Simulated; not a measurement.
# Bi2Se3 (Paraguanajuatite): the dielectric response by several routes

How strongly does Bi2Se3 (Paraguanajuatite) screen? Routes: perturbation theory, a sum over states and the RPA step of G0W0.

Calculated with an electronic-structure code; linear response on PBE, plane waves, PAW.

Most raw output is cut from this account.

## (1) Set-up

The structure is trigonal, space group R-3m (No. 166). The conventional cell has a = 4.143 Å, b = 4.143 Å, c = 28.636 Å, α = 90.00°, β = 90.00°, γ = 120.00°. Bi has 6 Se at 2.85 to 3.07 Å nearest. Se has 6 Bi at 3.07 Å nearest. Nearest to Se lie 3 Bi at 2.85 Å. Farther neighbours and most contacts between anions are not listed.

The cell and positions come from the Crystallography Open Database and are kept as given unless a step says otherwise. Spin-orbit coupling is left out unless a step names it. The default PAW set here is soft_2. Its files were made with PBE.

## (2) Response to a homogeneous field

The response to a uniform field gives ε∞, a yardstick for the screening that GW builds on its mesh.

This step: dielectric response by perturbation theory, PBE, plane waves, PAW.

input.yaml

```yaml
crystal:
  lattice:
    - [2.0715, 1.1959810826, 9.5453333333]
    - [-2.0715, 1.1959810826, 9.5453333333]
    - [0.0, -2.3919621653, 9.5453333333]
  atoms:
    - { symbol: Bi, position: [0.4008, 0.4008, 0.4008] }
    - { symbol: Bi, position: [0.5992, 0.5992, 0.5992] }
    - { symbol: Se, position: [0.0, 0.0, 0.0] }
    - { symbol: Se, position: [0.2117, 0.2117, 0.2117] }
    - { symbol: Se, position: [0.7883, 0.7883, 0.7883] }
kpoints:
  mp_grid: { grid: [6, 6, 6] }
hamiltonian:
  xc: pbe
scf:
  occupations: { method: fixed }
dielectric: {}
```

Started as:

```
> dft run input.yaml --threads 3 --pin off --max-ram 92160MiB --backend cuda --events-out ev --progress --plain --runs-dir out --devices 1 --max-vram 13GiB  # rebuilt from the run's record
```

The job ended after 1.7 min (1 × NVIDIA H100 80GB HBM3 (shared by 6 runs) with 3 threads of AMD EPYC 7R13 (Zen 3), shared host; peak memory 4.2 GiB).

This step gave:

| Item | Value |
| --- | --- |
| stated error of ε∞ | 0.12 |

One over ε∞ averages 0.05, well under the quarter of exact exchange in PBE0, which by this rule of thumb may open the gap too far.

High-frequency dielectric tensor:

```
23.32  0.00  0.00
 0.00 23.32  0.00
 0.00  0.00 16.71
```

Born effective charge (e), principal values of the symmetric part by kind of site:

```
atom  atoms with these values    low  middle   high   mean
 Bi1                        2   2.76    6.54   6.54   5.28
 Se3                        1  -4.88   -4.88  -3.80  -4.52
 Se4                        2  -4.09   -4.09  -0.86  -3.02
```

In full for Se3:

```
-4.88  0.00  0.00
 0.00 -4.88  0.00
 0.00  0.00 -3.80
```

## (3) Independent-particle spectrum

The independent-particle spectrum shows where the oscillator strength lies, before excitons and local fields.

This step: independent-particle optics on PBE, plane waves, PAW.

input.yaml, as its differences from that of step 2:

```diff
@@ -17,2 +17,4 @@
   occupations: { method: fixed }
-dielectric: {}
+  n_extra_bands: 97
+output:
+  optics: { e_range: [0, 25], de: 0.1, sigma: 0.2 }
```

The job ended after 5.3 min (1 × NVIDIA H100 80GB HBM3 (shared by 6 runs) with 3 threads; peak memory 2.3 GiB; 14 min of CPU time).

Numbers from this step:

```yaml
eps_infinity_without_local_fields_xx_yy_zz: 24.37, 24.37, 22.73
electrons_in_the_f_sum_xx_yy_zz: 53.36, 53.36, 53.35
bands_in_the_explicit_sum_the_static_value_is_completed_to_all_bands: 136
```

The sum gives ε∞ = 24.37 and 22.73 without local fields.

The ε₂ has structure finer than the step of the table below, so its rows give means over 1 eV, whole bins alone (the curve runs from 0 to 25 eV). Peaks (eV: height): xx=yy 2.3: 51.1; zz 2.5: 47.9.

Independent particles, no local fields, Gaussian width 0.2 eV. The ε₂ by photon energy; means over each step:

```
photon energy (eV)  xx=yy     zz
                 1   4.10   4.37
                 2   37.2   24.4
                 3   25.9   34.6
                 4   7.98   9.88
                 5   3.63   2.81
                 6   2.90   1.16
                 7   3.42   2.23
                 8   4.67   4.91
                 9   2.81   3.69
                10   1.92   2.26
                11   1.47   1.61
                12   1.40   1.37
                13  0.967   1.03
                14  0.753  0.770
                15  0.648  0.717
                16  0.507  0.493
                17  0.444  0.345
                18  0.269  0.244
                19  0.238  0.237
                20  0.199  0.202
                21  0.153  0.161
                22  0.130  0.124
                23  0.124  0.116
                24  0.191  0.206
```

The loss function has structure finer than the step of the table below, so its rows give means over 1 eV, whole bins alone (the curve runs from 0 to 25 eV). Peaks (eV: height): xx=yy 17.6: 3.47; zz 6.5: 0.811, 17.5: 3.70.

Independent particles, no local fields, Gaussian width 0.2 eV. Loss function against photon energy; means over each step:

```
photon energy (eV)    xx=yy       zz
                 1  0.00379  0.00507
                 2   0.0143   0.0136
                 3   0.0320   0.0263
                 4   0.0572   0.0378
                 5    0.134   0.0677
                 6    0.288    0.373
                 7    0.293    0.402
                 8    0.186    0.199
                 9    0.261    0.217
                10    0.340    0.304
                11    0.504    0.441
                12    0.546    0.513
                13    0.692    0.677
                14     1.04    0.976
                15     1.33     1.17
                16     1.89     1.74
                17     2.30     2.85
                18     3.05     3.08
                19     2.00     1.81
                20     1.25     1.25
                21    0.704    0.731
                22    0.407    0.400
                23    0.276    0.257
                24    0.254    0.263
```

## (4) RPA screening from the G0W0 run

Now the one-shot GW correction: screening in the RPA, then the self-energy of the levels asked for.

This step: G0W0 on PBE, plane waves, PAW.

input.yaml, the sections that differ from step 3:

```yaml
kpoints:
  mp_grid: { grid: [4, 4, 4] }
scf:
  occupations: { method: fixed }
gw:
  n_empty_bands: 911
  ecut_chi: 200.0
  qp_bands: [v2, c2]
  qp_kpoints: band_edges
  screening: { model: contour_deformation }
# crystal, hamiltonian: as in step 3
# output: removed
```

Elapsed: 64 s, on 1 × NVIDIA H100 80GB HBM3 (shared by 6 runs) with 3 threads; peak memory 3.7 GiB.

This step gave:

| Quantity | Value |
| --- | --- |
| bands summed | 950 |
| RPA ε∞ on this mesh (eigenvalues) | 21.12, 21.12, 51.42 |
| plane waves in the screening matrix | 923 |
| G0W0 gap on the mesh | 0.5121 eV |
| k of the valence top | 0, 0, 0 |
| k of the conduction bottom | 0, 0, 0 |
| starting gap on the mesh | 0.2284 eV |
| least direct G0W0 gap on the computed points | 0.5121 eV |

The gap on the mesh goes from 0.23 eV to 0.51 eV, a correction of +0.28 eV. Between the two edge states, bare exchange in place of the xc potential would open the gap by 3.49 eV, and correlation takes back 3.21 eV.

Mean over the mesh in bins of 0.25 1/Å. Table of static inverse dielectric function, diagonal by length of q+G:

```
length of q+G (Å⁻¹)  static inverse dielectric function, diagonal
               0.25                                        0.0767
               0.52                                         0.149
               0.97                                         0.294
               1.25                                         0.386
               1.52                                         0.479
               2.01                                         0.618
               2.27                                         0.679
               2.50                                         0.724
               3.01                                         0.800
               3.25                                         0.831
               3.51                                         0.859
               3.99                                         0.905
               4.25                                         0.922
               4.50                                         0.936
               5.00                                         0.955
               5.25                                         0.962
               5.50                                         0.968
               6.00                                         0.978
               6.25                                         0.981
               6.50                                         0.984
               7.00                                         0.989
               7.19                                         0.991
```

## (5) The values together

Times are wall times on 1 × NVIDIA H100 80GB HBM3 (shared by 6 runs) with 3 threads of AMD EPYC 7R13 (Zen 3), shared host, good to a factor of about two.

```
                                          method                             mesh  ε∞, low  middle   high   mean     time
perturbation theory (local fields and xc kernel)  6×6×6 (response on 1000 points)    16.71   23.32  23.32  21.12  1.7 min
               sum over states (no local fields)                            6×6×6    22.73   24.37  24.37  23.83  5.3 min
           RPA with local fields, on the GW mesh                            4×4×4    21.12   21.12  51.42  31.22     64 s
```

## (6) Results

```
perturbation theory (local fields and xc kernel) : 16.71, 23.32, 23.32
sum over states (no local fields)                : 22.73, 24.37, 24.37
RPA with local fields, on the GW mesh            : 21.12, 21.12, 51.42
```

Mean Born effective charge: Bi1 5.28, Se3 -4.52, Se4 -3.02 e. The ε₂ (xx=yy) has its highest peak at 2.3 eV. The loss function (xx=yy) has its highest peak at 17.6 eV. The sum without local fields gives 23.83 in the mean against 21.12 by perturbation theory; local fields lower ε∞ and the xc kernel gives part of it back, though the sum also carries the error of its own mesh. The RPA values on the 4×4×4 mesh average 1.48 times those of perturbation theory (means 31.22 and 21.12, which can hide unlike anisotropies). Without the xc kernel RPA should lie a little lower; it lies higher here. Perturbation theory sums its response on a denser mesh of its own, so the coarser sum of the GW run is the likely cause. Ions are clamped, so the lattice part of the static constant is not in these numbers.

[Paths, hosts, dates, memory and timing lines, banners, echoed tables and standing remarks are left out of the program output.]

[Logs are printed without paths, hosts, clocks, repeated set-up lines and the standing remarks that a program may print on its own settings, such as how far it seeks lower states.]

[Runs of the session that timed out or met a known fault of the program may be left out.]

[Cells called generated may have been cut or substituted from an entry of the Crystallography Open Database or the Materials Project.]

[Hosts, paths, dates, database ids (printed as entryN), source tags and the programs' standing remarks are cut or masked in the printed files.]
